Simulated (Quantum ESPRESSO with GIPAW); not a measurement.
# CH3Br: from the crystal structure to its NMR spectrum

Aim: the magnetic shielding of every site in CH3Br.

Method: DFT, PBEsol, plane-wave PAW (pslibrary 1.0.0 recipes), scalar-relativistic, GIPAW; a patched development version of the program, in Quantum ESPRESSO with GIPAW 8.0dev (patched build).

### Step 1. The starting structure

The structure is orthorhombic, space group Cmc2_1 (No. 36). Conventional cell: a = 6.993 Å, b = 5.572 Å, c = 8.082 Å, α = 90.00°, β = 90.00°, γ = 90.00°. Nearest to Br lie 1 C at 1.95 Å. Nearest to C lie 3 H at 1.10 Å and 1 Br at 1.95 Å. Nearest to H lie 1 C at 1.10 Å. Nearest to H lie 1 C at 1.10 Å. Farther neighbours and most contacts between anions are not listed.

The cell is a computed entry of the Materials Project; it need not be the form that is stable at ambient conditions.

This structure had its atoms relaxed beforehand (DFT, PBEsol, plane-wave PAW (pslibrary 1.0.0 recipes), Quantum ESPRESSO with GIPAW), starting from the database entry, since shieldings follow bond lengths closely.

### Step 2. The SCF step

The shielding is a linear response of the occupied states, which this run provides. It is converged far beyond what an energy needs, since the response uses the wavefunctions themselves. No empty states are asked for: the response is solved without them. The mesh has a spacing of 0.37 Å⁻¹ at most. The PAW files were made with ld1.x from the pslibrary 1.0.0 recipes, with GIPAW reconstruction switched on.

Contents of scf.in:

```
&control
  calculation = 'scf'
  prefix = 'x'
  outdir = './tmp/'
  pseudo_dir = './'
/
&system
  ibrav = 0
  nat = 10
  ntyp = 3
  ecutwfc = 65
  ecutrho = 390
  nbnd = 24
/
&electrons
  conv_thr = 1.0d-10
  mixing_beta = 0.7
  electron_maxstep = 100
/
ATOMIC_SPECIES
  Br 79.904 Br.pbesol-dn-kjpaw_psl.1.0.0-gipaw.UPF
  C 12.011 C.pbesol-n-kjpaw_psl.1.0.0-gipaw.UPF
  H 1.008 H.pbesol-kjpaw_psl.1.0.0-gipaw.UPF
CELL_PARAMETERS angstrom
  3.49645200 -2.78578300 0.00000000
  3.49645200 2.78578300 0.00000000
  0.00000000 0.00000000 8.08227500
ATOMIC_POSITIONS crystal
  Br 0.13751961 0.86248039 0.74589038
  Br 0.86248039 0.13751961 0.24589038
  C 0.38432482 0.61567518 0.57516531
  C 0.61567518 0.38432482 0.07516531
  H 0.23036407 0.50997004 0.50092469
  H 0.49002996 0.76963593 0.50092469
  H 0.76963593 0.49002996 0.00092469
  H 0.50997004 0.23036407 0.00092469
  H 0.55906408 0.44093592 0.63739594
  H 0.44093592 0.55906408 0.13739594
K_POINTS automatic
  4 4 3 0 0 0
```

Run with:

```bash
$ mpirun -np 4 pw.x -nk 4 -in scf.in > scf.out
```

The program printed:

```text
[...]
as large as its charge; the limit is 4.5
     Functions over the limit replaced by smooth ones with the moment of the charge, as mend_augmentation asks: 1
     This moves results (see INPUT_PW). Waves and levels in the save fit builds from 8.0dev_s219 on
     using ibrav=0 with symmetry is DISCOURAGED, use correct ibrav instead

     bravais-lattice index     =            0
     lattice parameter (alat)  =       8.4481  a.u.
     unit-cell volume          =    1062.5150 (a.u.)^3
     number of atoms/cell      =           10
     number of atomic types    =            3
     number of electrons       =        48.00
     number of Kohn-Sham states=           24
     kinetic-energy cutoff     =      65.0000  Ry
     charge density cutoff     =     390.0000  Ry
     scf convergence threshold =      1.0E-10
     mixing beta               =       0.7000
     number of iterations used =            8  plain     mixing
     Exchange-correlation= SLA-PW-PSX-PSC
                           (   1   4  10   8   0   0   0)
[...]
Br               17.00    79.90400     Br( 1.00)
     C                 4.00    12.01100     C ( 1.00)
     H                 1.00     1.00800     H ( 1.00)

      4 Sym. Ops. (no inversion) found ( 2 have fractional translation)
[...]
number of k points=    14
[...]
Dense  grid:   138237 G-vectors     FFT dimensions: (  54,  54, 100)

     Smooth grid:    75189 G-vectors     FFT dimensions: (  45,  45,  80)

     Check: negative core charge=   -0.000003

     Initial potential from superposition of free atoms

     starting charge      47.9998, renormalised to      48.0000
     Starting wfcs are   32 randomized atomic wfcs

     Self-consistent Calculation

     iteration #  1     ecut=    65.00 Ry     beta= 0.70
     Davidson diagonalization with overlap
     ethr =  1.00E-02,  avg # of iterations =  2.0

     total energy              =    -937.93906960 Ry
     estimated scf accuracy    <       0.90452024 Ry

     iteration #  2     ecut=    65.00 Ry     beta= 0.70
     Davidson diagonalization with overlap
     ethr =  1.88E-03,  avg # of iterations =  4.4

     total energy              =    -938.13003864 Ry
     estimated scf accuracy    <       0.43482316 Ry

     iteration #  3     ecut=    65.00 Ry     beta= 0.70
     Davidson diagonalization with overlap
     ethr =  9.06E-04,  avg # of iterations =  4.0

     total energy              =    -938.21961380 Ry
     estimated scf accuracy    <       0.01032875 Ry

[...]
total energy              =    -938.22353685 Ry
[...]
iteration # 11     ecut=    65.00 Ry     beta= 0.70
     Davidson diagonalization with overlap
     ethr =  7.00E-11,  avg # of iterations =  2.0

     total energy              =    -938.22353685 Ry
     estimated scf accuracy    <          6.3E-09 Ry

     iteration # 12     ecut=    65.00 Ry     beta= 0.70
     Davidson diagonalization with overlap
     ethr =  1.31E-11,  avg # of iterations =  4.0

     End of self-consistent calculation
     [one-electron energies left out]

!    total energy              =    -938.22353685 Ry
     total all-electron energy =    -10577.817287 Ry
     estimated scf accuracy    <          4.1E-11 Ry

     The total energy is the sum of the following terms:
     one-electron contribution =    -645.88032139 Ry
     hartree contribution      =     311.14705985 Ry
     xc contribution           =     -73.44588945 Ry
     ewald contribution        =    -237.05952817 Ry
     one-center paw contrib.   =    -292.98485769 Ry

     convergence has been achieved in  12 iterations
[...]
JOB DONE.
```

Run time: 25 s. Hardware: 4 MPI ranks of Arm Neoverse V2, shared host; peak memory 1.1 GiB; 1.7 min of CPU time.

It converged in 12 cycles to an estimated accuracy of 4e-11 Ry, on 14 irreducible k-points.

### Step 3. GIPAW: job nmr

The job finds the current that a weak uniform field induces (applied as a long wave, q_gipaw) and the field that this current makes at each nucleus. On atoms with p or d valence electrons much of the paramagnetic part arises close to the nucleus, where the PAW partial waves rebuild the true states. pawproj makes the reconstruction use the PAW data sets' own projectors.

Contents of nmr.in:

```
&inputgipaw
  job = 'nmr'
  prefix = 'x'
  tmp_dir = './tmp/'
  restart_mode = 'from_scratch'
  verbosity = 'low'
  q_gipaw = 0.01
  spline_ps = .true.
  conv_threshold = 1.0d-11
  use_nmr_macroscopic_shape = .false.
  pawproj(1) = .true.
  pawproj(2) = .true.
  pawproj(3) = .true.
/
```

Run with:

```bash
$ mpirun -np 4 gipaw.x -in nmr.in > nmr.out
```

The program printed:

```text
[banner, memory and clock lines left out]
[a note of our patched build left out]

     Parallelizing q-star over 1 images

     IMPORTANT: XC functional enforced from input :
     Exchange-correlation= PBESOL
                           (   1   4  10   8   0   0   0)
     Any further DFT definition will be discarded
     Please, verify this is what you really want

     In Br.pbesol-dn-kjpaw_psl.1.0.0-gipaw.UPF the largest augmentation function (projectors 1 and 2, L = 0) is 11.3 times
     as large as its charge; the limit is 4.5
     Functions over the limit replaced by smooth ones with the moment of the charge, as in the saved run: 1

     Check: negative core charge=   -0.000003
[...]
projs nearly linearly dependent: l=0  n1,n2= 1, 2  s=  0.99970544
[...]
alpha_pv=    118.7484 eV

     spline_ps is .false., expect some extrapolation errors

     q-space interpolation up to    78.00 Rydberg

     GIPAW job: nmr
     NMR macroscopic correction: no
[...]
Computing the magnetic susceptibility     isolve=0    ethr=  0.1000E-10
     Starting from scratch
     k-point #    1 of    14      pool #  1    cpu time:       1.0
[...]
End of magnetic susceptibility calculation

     f-sum rule (1st term):
           -32.5691          0.0000          0.0000
             0.0000        -32.6038          0.0000
             0.0000          0.0000        -32.6058

     f-sum rule (2nd term):
            -0.1718          0.0000          0.0000
             0.0000         -0.1377          0.0000
             0.0000          0.0000         -0.1373

     f-sum rule (should be   -32.7429):
           -32.7410          0.0000          0.0000
             0.0000        -32.7416          0.0000
             0.0000          0.0000        -32.7431

[... susceptibilities left out ...]
     Contributions to the NMR chemical shifts: -------------------------------

     Macroscopic shape contribution in ppm:                    0.00
             0.0000          0.0000          0.0000
             0.0000          0.0000          0.0000
             0.0000          0.0000          0.0000

     Core contribution in ppm:

     Atom  1  Br  pos: (  0.782109  0.451753  1.348492)  core sigma:        2720.15
     Atom  2  Br  pos: (  0.782109 -0.451753  0.444544)  core sigma:        2720.15
     Atom  3  C   pos: (  0.782109  0.144164  1.039839)  core sigma:         199.99
     Atom  4  C   pos: (  0.782109 -0.144164  0.135891)  core sigma:         199.99
     Atom  5  H   pos: (  0.579022  0.174234  0.905619)  core sigma:           0.00
     Atom  6  H   pos: (  0.985196  0.174234  0.905619)  core sigma:           0.00
     Atom  7  H   pos: (  0.985196 -0.174234  0.001672)  core sigma:           0.00
     Atom  8  H   pos: (  0.579022 -0.174234  0.001672)  core sigma:           0.00
     Atom  9  H   pos: (  0.782109 -0.073611  1.152345)  core sigma:           0.00
     Atom 10  H   pos: (  0.782109  0.073611  0.248397)  core sigma:           0.00

     Bare contribution in ppm:

     Atom  1  Br  pos: (  0.782109  0.451753  1.348492)  bare sigma:          97.06
[...]
Atom  2  Br  pos: (  0.782109 -0.451753  0.444544)  bare sigma:          97.06
[...]
Atom  3  C   pos: (  0.782109  0.144164  1.039839)  bare sigma:          -3.77
[...]
Atom  4  C   pos: (  0.782109 -0.144164  0.135891)  bare sigma:          -3.77
[...]
Atom  5  H   pos: (  0.579022  0.174234  0.905619)  bare sigma:          19.62
[...]
Atom  6  H   pos: (  0.985196  0.174234  0.905619)  bare sigma:          19.62
[...]
Atom  7  H   pos: (  0.985196 -0.174234  0.001672)  bare sigma:          19.62
[...]
Atom  8  H   pos: (  0.579022 -0.174234  0.001672)  bare sigma:          19.62
[...]
Atom  9  H   pos: (  0.782109 -0.073611  1.152345)  bare sigma:          19.61
[...]
Atom 10  H   pos: (  0.782109  0.073611  0.248397)  bare sigma:          19.61
[...]
Diamagnetic contribution in ppm:

     Atom  1  Br  pos: (  0.782109  0.451753  1.348492)  dia sigma:         340.72
[...]
Atom  2  Br  pos: (  0.782109 -0.451753  0.444544)  dia sigma:         340.72
[...]
Atom  3  C   pos: (  0.782109  0.144164  1.039839)  dia sigma:           4.65
[...]
Atom  4  C   pos: (  0.782109 -0.144164  0.135891)  dia sigma:           4.65
[...]
Atom  5  H   pos: (  0.579022  0.174234  0.905619)  dia sigma:           1.09
[...]
Atom  6  H   pos: (  0.985196  0.174234  0.905619)  dia sigma:           1.09
[...]
Atom  7  H   pos: (  0.985196 -0.174234  0.001672)  dia sigma:           1.09
[...]
Atom  8  H   pos: (  0.579022 -0.174234  0.001672)  dia sigma:           1.09
[...]
Atom  9  H   pos: (  0.782109 -0.073611  1.152345)  dia sigma:           1.09
[...]
Atom 10  H   pos: (  0.782109  0.073611  0.248397)  dia sigma:           1.09
[...]
Paramagnetic contribution in ppm:

     Atom  1  Br  pos: (  0.782109  0.451753  1.348492)  para sigma:        -265.88
[...]
Atom  2  Br  pos: (  0.782109 -0.451753  0.444544)  para sigma:        -265.88
[...]
Atom  3  C   pos: (  0.782109  0.144164  1.039839)  para sigma:         -31.91
[...]
Atom  4  C   pos: (  0.782109 -0.144164  0.135891)  para sigma:         -31.91
[...]
Atom  5  H   pos: (  0.579022  0.174234  0.905619)  para sigma:           0.00
[...]
Atom  6  H   pos: (  0.985196  0.174234  0.905619)  para sigma:           0.00
[...]
Atom  7  H   pos: (  0.985196 -0.174234  0.001672)  para sigma:           0.00
[...]
Atom  8  H   pos: (  0.579022 -0.174234  0.001672)  para sigma:           0.00
[...]
Atom  9  H   pos: (  0.782109 -0.073611  1.152345)  para sigma:           0.00
[...]
Atom 10  H   pos: (  0.782109  0.073611  0.248397)  para sigma:           0.00
[...]
Paramagnetic US occ-occ contribution in ppm:

     Atom  1  Br  pos: (  0.782109  0.451753  1.348492)  para_oo sigma:          -1.44
[...]
Atom  2  Br  pos: (  0.782109 -0.451753  0.444544)  para_oo sigma:          -1.44
[...]
Atom  3  C   pos: (  0.782109  0.144164  1.039839)  para_oo sigma:          -0.08
[...]
Atom  4  C   pos: (  0.782109 -0.144164  0.135891)  para_oo sigma:          -0.08
[...]
Atom  5  H   pos: (  0.579022  0.174234  0.905619)  para_oo sigma:           0.00
[...]
Atom  6  H   pos: (  0.985196  0.174234  0.905619)  para_oo sigma:           0.00
[...]
Atom  7  H   pos: (  0.985196 -0.174234  0.001672)  para_oo sigma:           0.00
[...]
Atom  8  H   pos: (  0.579022 -0.174234  0.001672)  para_oo sigma:           0.00
[...]
Atom  9  H   pos: (  0.782109 -0.073611  1.152345)  para_oo sigma:           0.00
[...]
Atom 10  H   pos: (  0.782109  0.073611  0.248397)  para_oo sigma:           0.00
[...]
Paramagnetic US L_R Q_R contribution in ppm:

     Atom  1  Br  pos: (  0.782109  0.451753  1.348492)  para_lq sigma:        -495.15
[...]
Atom  2  Br  pos: (  0.782109 -0.451753  0.444544)  para_lq sigma:        -495.15
[...]
Atom  3  C   pos: (  0.782109  0.144164  1.039839)  para_lq sigma:         -27.25
[...]
Atom  4  C   pos: (  0.782109 -0.144164  0.135891)  para_lq sigma:         -27.25
[...]
Atom  5  H   pos: (  0.579022  0.174234  0.905619)  para_lq sigma:           0.00
[...]
Atom  6  H   pos: (  0.985196  0.174234  0.905619)  para_lq sigma:           0.00
[...]
Atom  7  H   pos: (  0.985196 -0.174234  0.001672)  para_lq sigma:           0.00
[...]
Atom  8  H   pos: (  0.579022 -0.174234  0.001672)  para_lq sigma:           0.00
[...]
Atom  9  H   pos: (  0.782109 -0.073611  1.152345)  para_lq sigma:           0.00
[...]
Atom 10  H   pos: (  0.782109  0.073611  0.248397)  para_lq sigma:           0.00
[...]
Total NMR chemical shifts in ppm: ---------------------------------------
     (adopting the Simpson convention for anisotropy and asymmetry)-----------

     Atom  1  Br  pos: (  0.782109  0.451753  1.348492)  Total sigma:        2395.47
          2138.4609          0.0000          0.0000
             0.0000       2521.4257        393.3734
             0.0000        391.9712       2526.5139

     Br      1    anisotropy:    781.78    eta:    0.0138
[...]
Atom  2  Br  pos: (  0.782109 -0.451753  0.444544)  Total sigma:        2395.47
[... its tensor is left out ...]
     Atom  3  C   pos: (  0.782109  0.144164  1.039839)  Total sigma:         141.63
           127.9798         -0.0000         -0.0000
             0.0000        148.4870         22.8960
             0.0000         23.3436        148.4341

     C       3    anisotropy:     44.92    eta:    0.0881
[...]
Atom  4  C   pos: (  0.782109 -0.144164  0.135891)  Total sigma:         141.63
[... its tensor is left out ...]
     Atom  5  H   pos: (  0.579022  0.174234  0.905619)  Total sigma:          20.70
            21.6248          0.2952          4.5537
             0.9562         17.9688          2.9436
             5.1944          2.6634         22.5114

     H       5    anisotropy:     10.38    eta:    0.4003
[...]
Atom  6  H   pos: (  0.985196  0.174234  0.905619)  Total sigma:          20.70
[... its tensor is left out ...]
     Atom  7  H   pos: (  0.985196 -0.174234  0.001672)  Total sigma:          20.70
[... its tensor is left out ...]
     Atom  8  H   pos: (  0.579022 -0.174234  0.001672)  Total sigma:          20.70
[... its tensor is left out ...]
     Atom  9  H   pos: (  0.782109 -0.073611  1.152345)  Total sigma:          20.69
            16.6025          0.0000          0.0000
             0.0000         27.2784         -0.7668
            -0.0000          1.2482         18.2036

     H       9    anisotropy:      9.88    eta:    0.2420
[...]
Atom 10  H   pos: (  0.782109  0.073611  0.248397)  Total sigma:          20.69
[... its tensor is left out ...]
```

It took 5.5 min on 4 MPI ranks; peak memory 0.63 GiB.

The f-sum rule is met to 0.0019 of 32.7 (0.006 %). Converged shieldings require that this miss be small, but a small miss does not prove them. This build smooths some augmentation functions of the files as it reads them, which, it says, moves results; by how much was not measured here.

From the symmetric part of each tensor, with principal values σ11 ≤ σ22 ≤ σ33: σ_iso is their mean, the span is σ33 − σ11 and the skew 3(σ_iso − σ22)/span. (gipaw.x prints an anisotropy in another convention.)

| site | atom no. | atoms in cell | σ_iso (ppm) | span (ppm) | skew |
| --- | --- | --- | --- | --- | --- |
| Br | 1 | 2 | 2395 | 785 | 0.98 |
| C | 3 | 2 | 141.6 | 46.2 | 0.89 |
| H(1) | 5 | 4 | 20.70 | 11.76 | 0.53 |
| H(2) | 9 | 2 | 20.69 | 10.68 | 0.70 |

The macroscopic shape term is switched off. For a spherical sample the valence susceptibility of this run would add about 6 ppm to every site, a rough estimate, since the susceptibility converges slowly and lacks part of the PAW terms. Differences within the crystal don't depend on it, but shieldings of different compounds can't be compared to better than a few ppm without it.

In this run the largest span among the lighter atoms is that of C (site symmetry m), with principal values 125.3, 128.0 and 171.6 ppm. On Br the most shielded direction lies along its short bond to C: a field along the bond can't mix the bonding orbital with those across it, so the paramagnetic term is smallest there.

How the isotropic values are made up (ppm). The core part is that of the free atom's core; bare is the current of the smooth valence states; the last two are what the PAW spheres add to the diamagnetic and the paramagnetic current:

| site | core | bare | reconstruction, dia | reconstruction, para |
| --- | --- | --- | --- | --- |
| Br | 2720.2 | 97.1 | 340.7 | -762.5 |
| C | 200.0 | -3.8 | 4.6 | -59.2 |
| H(1) | 0.0 | 19.6 | 1.1 | 0.0 |
| H(2) | 0.0 | 19.6 | 1.1 | 0.0 |

81Br also has a quadrupolar coupling here. It is not given: on PAW files the efg job of this gipaw.x leaves out the augmentation charge of neighbouring atoms and can miss by tens of per cent.

(Continued in part 2 of 2.)

[Banner, clock, file and message-heading lines were taken out of the pw.x and gipaw.x logs.]

[Logs are printed without paths, hosts, clocks, repeated set-up lines and the standing remarks that a program may print on its own settings, such as how far it seeks lower states.]

[Hosts, paths, dates, database ids (printed as entryN), source tags and the programs' standing remarks are cut or masked in the printed files.]

[Where no reference line passes its bar on scatter, no shift is given, so a measured shift of this compound may stand uncompared.]
